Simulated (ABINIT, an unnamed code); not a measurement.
# Quasiparticle gap of CsCdF3 (Pm-3m) in ABINIT

How does a plane-wave GW calculation on CsCdF3 (Pm-3m) run from the first input to the gap?

Program: ABINIT 10.8.3. Level of theory: LDA and many-body steps on it, plane waves. Results are calculated unless marked as measured.

**1. Set-up**

The structure is cubic, space group Pm-3m (No. 221). The conventional cell has a = 4.487 Å, b = 4.487 Å, c = 4.487 Å, α = 90.00°, β = 90.00°, γ = 90.00°. Cs has 12 F at 3.17 Å nearest. Cd has 6 F at 2.24 Å nearest. Nearest to F lie 2 Cd at 2.24 Å and 4 Cs at 3.17 Å. Farther neighbours and most contacts between anions are not listed.

The cell and positions are those that the Materials Project relaxed with its own functionals (PBE, PBE+U or r2SCAN), kept fixed. Spin-orbit coupling is left out unless a step names it.

**2. Ground state**

This step: ABINIT 10.8.3; DFT, LDA, plane waves, norm-conserving pseudopotentials.

The ground-state density comes first.

run.abi reads:

```
acell 3*1.0 Angstrom
rprim 
  4.486810680000 0.000000000000 0.000000000000
  0.000000000000 4.486810680000 0.000000000000
  0.000000000000 0.000000000000 4.486810680000
ntypat 3
znucl 55 48 9
natom 5
typat 1 2 3 3 3
xred 
  0.000000000000 0.000000000000 0.000000000000
  0.500000000000 0.500000000000 0.500000000000
  0.000000000000 0.500000000000 0.500000000000
  0.500000000000 0.000000000000 0.500000000000
  0.500000000000 0.500000000000 0.000000000000
pp_dirpath "pseudos"
pseudos "Cs.upf, Cd.upf, F.upf"
ecut 47
ngkpt 6 6 6
nshiftk 1
shiftk 0 0 0
kptopt 1
chksymbreak 0
nband 31
occopt 1
tolvrs 1e-10
nstep 60
prtwf 0
optforces 0
optstress 0
indata_prefix "in"
outdata_prefix "out"
tmpdata_prefix "tmp"
```

The run is started by

```console
$ OMP_NUM_THREADS=1 mpirun -n 4 abinit run.abi > log
```

Numbers of over 12 decimals in the logs are rounded to 6 here.

The log of the run:

```text
.Version 10.8.3 of ABINIT. v10.8.2 released Aug 2026.

 Symmetries : space group Pm -3 m (#221); Bravais cP (primitive cubic)
================================================================================
 Values of the parameters that define the memory need of the present run
     intxc =       0    ionmov =       0      iscf =       7    lmnmax =       8
     lnmax =       8     mgfft =      54  mpssoang =       4    mqgrid =    3001
     natom =       5  nloc_mem =       1    nspden =       1   nspinor =       1
    nsppol =       1      nsym =      48    n1xccc =    2501    ntypat =       3
    occopt =       1   xclevel =       1
-    mband =          31        mffmem =           1         mkmem =           5
       mpw =        9426          nfft =      157464          nkpt =          20
================================================================================
  Rough estimation (10% accuracy) of disk space for files :
================================================================================

--------------------------------------------------------------------------------
------------- Echo of variables that govern the present computation ------------
--------------------------------------------------------------------------------
 -outvars: echo values of preprocessed input variables --------
            acell      1.8897261259E+00  1.8897261259E+00  1.8897261259E+00 Bohr

      chksymbreak           0
             ecut      4.70000000E+01 Hartree
-          fftalg         312

              ixc       -1012
              kpt      0.00000000E+00  0.00000000E+00  0.00000000E+00
                       1.66666667E-01  0.00000000E+00  0.00000000E+00
                       3.33333333E-01  0.00000000E+00  0.00000000E+00
                       5.00000000E-01  0.00000000E+00  0.00000000E+00
                       1.66666667E-01  1.66666667E-01  0.00000000E+00
                       3.33333333E-01  1.66666667E-01  0.00000000E+00
                       5.00000000E-01  1.66666667E-01  0.00000000E+00
                       3.33333333E-01  3.33333333E-01  0.00000000E+00
                       5.00000000E-01  3.33333333E-01  0.00000000E+00
   [... 9 further rows ...]
                       5.00000000E-01  5.00000000E-01  3.33333333E-01
                       5.00000000E-01  5.00000000E-01  5.00000000E-01
         kptrlatt        6    0    0      0    6    0      0    0    6
          kptrlen      5.08730602E+01
P           mkmem           5
            natom           5
            nband          31
            ngfft          54      54      54
             nkpt          20
            nstep          60
             nsym          48
           ntypat           3
              occ      2.000000  2.000000  2.000000  2.000000  2.000000  2.000000
                       2.000000  2.000000  2.000000  2.000000  2.000000  2.000000
                       2.000000  2.000000  2.000000  2.000000  2.000000  2.000000
                       2.000000  2.000000  2.000000  2.000000  2.000000  2.000000
                       2.000000  0.000000  0.000000  0.000000  0.000000  0.000000
                       0.000000
        optforces           0
        optstress           0
            prtwf           0
            rprim      4.4868106800E+00  0.0000000000E+00  0.0000000000E+00
[...]
spgroup         221

           tolvrs      1.00000000E-10

             xred      0.0000000000E+00  0.0000000000E+00  0.0000000000E+00
[...]
znucl       55.00000   48.00000    9.00000

================================================================================

 chkinp: Checking input parameters for consistency.

================================================================================
== DATASET  1 ==================================================================
-   mpi_nproc: 4, omp_nthreads: 1 (-1 if OMP is not activated)

--- !DatasetInfo
iteration_state: {dtset: 1, }
dimensions: {natom: 5, nkpt: 20, mband: 31, nsppol: 1, nspinor: 1, nspden: 1, mpw: 9426, }
cutoff_energies: {ecut:  47.0, pawecutdg:  -1.0, }
electrons: {nelect:   5.00000000E+01, charge:   0.00000000E+00, occopt:   1.00000000E+00, tsmear:   1.00000000E-02, }

 Real(R)+Recip(G) space primitive vectors, cartesian coordinates (Bohr,Bohr^-1):
 R(1)=  8.4788434  0.0000000  0.0000000  G(1)=  0.1179406  0.0000000  0.0000000
 R(2)=  0.0000000  8.4788434  0.0000000  G(2)=  0.0000000  0.1179406  0.0000000
 R(3)=  0.0000000  0.0000000  8.4788434  G(3)=  0.0000000  0.0000000  0.1179406
 Unit cell volume ucvol=  6.0955070E+02 bohr^3
 Angles (23,13,12)=  9.00000000E+01  9.00000000E+01  9.00000000E+01 degrees

 getcut: wavevector=  0.0000  0.0000  0.0000  ngfft=  54  54  54
         ecut(hartree)=     47.000   => boxcut(ratio)=   2.06368

--- Pseudopotential description ------------------------------------------------
- Cs Generated using ONCVPSP code by D. R. Hamann
- 55.00000   9.00000  201201                  znucl, zion, pspdat
12 -1012 3 -1 2328                            pspcod,pspxc,lmax,lloc,mmax
     nproj     2     2     2     2
  pspatm : epsatm=   21.68725381
         --- l  ekb(1:nproj) -->
[...]
pspatm: atomic psp has been read  and splines computed

- Cd Generated using ONCVPSP code by D. R. Hamann
- 48.00000  20.00000  180309                  znucl, zion, pspdat
12 -1012 2 -1 1336                            pspcod,pspxc,lmax,lloc,mmax
     nproj     2     2     2     0
  pspatm : epsatm=   23.37058476
         --- l  ekb(1:nproj) -->
[...]
pspatm: atomic psp has been read  and splines computed

- F Generated using ONCVPSP code by D. R. Hamann
-  9.00000   7.00000  201202                  znucl, zion, pspdat
12 -1012 2 -1 824                             pspcod,pspxc,lmax,lloc,mmax
     nproj     2     2     1     0
  pspatm : epsatm=    4.94580260
         --- l  ekb(1:nproj) -->
[...]
2   -2.364936
 pspatm: atomic psp has been read  and splines computed

   2.99476232E+03                                ecore*ucvol(ha*bohr**3)
--------------------------------------------------------------------------------

_setup2: Arith. and geom. avg. npw (full set) are    9381.894    9381.872

================================================================================

--- !BeginCycle
iteration_state: {dtset: 1, }
solver: {iscf: 7, nstep: 60, nline: 4, wfoptalg: 0, }
tolerances: {tolvrs: 1.00E-10, }

     iter   Etot(hartree)      deltaE(h)  residm     vres2
 ETOT  1  -266.88738873818    -2.669E+02 5.160E+00 1.670E+04
 ETOT  2  -270.72378551861    -3.836E+00 7.216E-01 1.394E+04
 ETOT  3  -272.41360688415    -1.690E+00 7.052E-02 2.791E+03
 ETOT  4  -272.54725462634    -1.336E-01 3.877E-02 1.181E+03
 ETOT  5  -272.55613036062    -8.876E-03 7.308E-03 1.103E+03
 ETOT  6  -272.60755115519    -5.142E-02 1.019E-02 4.647E+02
 ETOT  7  -272.64693780558    -3.939E-02 2.739E-02 2.469E+01
 ETOT  8  -272.64898236105    -2.045E-03 6.102E-03 5.402E+00
 ETOT  9  -272.64941781115    -4.355E-04 2.100E-03 1.334E-02
 ETOT 10  -272.64942050775    -2.697E-06 1.201E-02 4.620E-04
 ETOT 11  -272.64942066327    -1.555E-07 1.080E-03 1.095E-04
 ETOT 12  -272.64942069232    -2.905E-08 8.032E-04 8.076E-07
 ETOT 13  -272.64942069360    -1.281E-09 1.520E-03 1.934E-06
 ETOT 14  -272.64942069409    -4.919E-10 3.211E-03 3.147E-08
 ETOT 15  -272.64942069415    -5.139E-11 3.996E-03 1.540E-08
 ETOT 16  -272.64942069413     2.052E-11 1.096E-03 4.629E-11

 At SCF step   16       vres2   =  4.63E-11 < tolvrs=  1.00E-10 =>converged.

--- !ResultsGS
iteration_state: {dtset: 1, }
comment   : Summary of ground state results
lattice_vectors:
- [  8.4788434,   0.0000000,   0.0000000, ]
- [  0.0000000,   8.4788434,   0.0000000, ]
- [  0.0000000,   0.0000000,   8.4788434, ]
lattice_lengths: [   8.47884,    8.47884,    8.47884, ]
lattice_angles: [ 90.000,  90.000,  90.000, ] # degrees, (23, 13, 12)
lattice_volume:   6.0955070E+02
convergence: {deltae:  2.052E-11, res2:  4.629E-11, residm:  1.096E-03, diffor:  0.000E+00, }
etotal    :  -2.72649421E+02
entropy   :   0.00000000E+00
fermie    :   6.52494499E-02
cartesian_stress_tensor: null
pressure_GPa: null
xred      :
- [  0.0000E+00,   0.0000E+00,   0.0000E+00, Cs]
- [  5.0000E-01,   5.0000E-01,   5.0000E-01, Cd]
- [  0.0000E+00,   5.0000E-01,   5.0000E-01,  F]
- [  5.0000E-01,   0.0000E+00,   5.0000E-01,  F]
- [  5.0000E-01,   5.0000E-01,   0.0000E+00,  F]
cartesian_forces: null
force_length_stats: {min: null, max: null, mean: null, }

 Integrated electronic density in atomic spheres:
 ------------------------------------------------
 Atom  Sphere_radius  Integrated_density
[...]
================================================================================

 ----iterations are completed or convergence reached----

 Mean square residual over all n,k,spin=   35.752E-07; max=  10.959E-04
 reduced coordinates (array xred) for    5 atoms
       0.000000000000      0.000000000000      0.000000000000
       0.500000000000      0.500000000000      0.500000000000
       0.000000000000      0.500000000000      0.500000000000
       0.500000000000      0.000000000000      0.500000000000
       0.500000000000      0.500000000000      0.000000000000
 rms dE/dt=  0.0000E+00; max dE/dt=  0.0000E+00; dE/dt below (all hartree)
    1       0.000000000000      0.000000000000      0.000000000000
    2       0.000000000000      0.000000000000      0.000000000000
    3       0.000000000000      0.000000000000      0.000000000000
    4       0.000000000000      0.000000000000      0.000000000000
    5       0.000000000000      0.000000000000      0.000000000000

 cartesian coordinates (angstrom) at end:
    1      0.000000     0.000000     0.000000
    2      2.243405     2.243405     2.243405
    3      0.000000     2.243405     2.243405
    4      2.243405     0.000000     2.243405
    5      2.243405     2.243405     0.000000
 length scales=  1.889726125908  1.889726125908  1.889726125908 bohr
              =  1.000000000000  1.000000000000  1.000000000000 angstroms
 prteigrs : about to open file out_EIG
 Fermi (or HOMO) energy (hartree) =   0.06525   Average Vxc (hartree)=  -0.37746
 Eigenvalues (hartree) for nkpt=  20  k points:
 kpt#   1, nband= 31, wtk=  0.00463, kpt=  0.0000  0.0000  0.0000 (reduced coord)
  -3.56319   -2.13678   -2.13678   -2.13678   -0.67464   -0.66090   -0.66090   -0.59194
  -0.11837   -0.11837   -0.11837   -0.11671   -0.11671   -0.11671   -0.10273   -0.10273
  -0.03533   -0.03533   -0.03533    0.01202    0.01202    0.01202    0.02520    0.02520
   0.02520    0.17853    0.33757    0.33757    0.41559    0.44297    0.44297
 prteigrs : prtvol=0 or 1, do not print more k-points.

--- !EnergyTerms
iteration_state     : {dtset: 1, }
comment             : Components of total free energy in Hartree
kinetic             :  1.15087035386874E+02
hartree             :  9.76248449638459E+01
xc                  : -4.71719716789575E+01
Ewald energy        : -1.49935389918106E+02
psp_core            :  4.91306514898041E+00
local_psp           : -2.92198901536690E+02
non_local_psp       : -9.68103060072154E-01
total_energy        : -2.72649420694125E+02
total_energy_eV     : -7.41916869625081E+03
band_energy         : -2.69848271310264E+01

== END DATASET(S) ==============================================================
================================================================================

 -outvars: echo values of variables after computation  --------
           etotal     -2.7264942069E+02
            nband          31
             nkpt          20
          spgroup         221
 [... the other variables as echoed above ...]

 Calculation completed.
```

The job ended after 88 s (4 MPI ranks of Arm Neoverse V2, shared host; peak memory 0.46 GiB).

Numbers from this step:

| Quantity | Value |
| --- | --- |
| total energy | -7419.1687 eV |
| gap | 3.083 eV |
| k of the valence top | 0.5, 0.5, 0.5 |
| k of the conduction bottom | 0, 0, 0 |
| least direct gap | 4.172 eV |

The gap is indirect, with the least direct gap 1.09 eV higher.

(Continued in part 2 of 3.)

[Paths, hosts, dates, memory and timing lines, banners, echoed tables and standing remarks are left out of the program output.]

[Logs are printed without paths, hosts, clocks, repeated set-up lines and the standing remarks that a program may print on its own settings, such as how far it seeks lower states.]

[Runs of the session that timed out or met a known fault of the program may be left out.]

[Hosts, paths, dates, database ids (printed as entryN), source tags and the programs' standing remarks are cut or masked in the printed files.]

[G0W0 gaps are taken among the corrected bands and points alone; a level outside them can change the order at an edge.]

[Where the unnamed code stands beside ABINIT at settings called matched, ABINIT's density can come from a denser mesh and the files from another edition; pairs whose starting gaps differed by over 0.03 eV were left out, so agreement reads better than it is.]
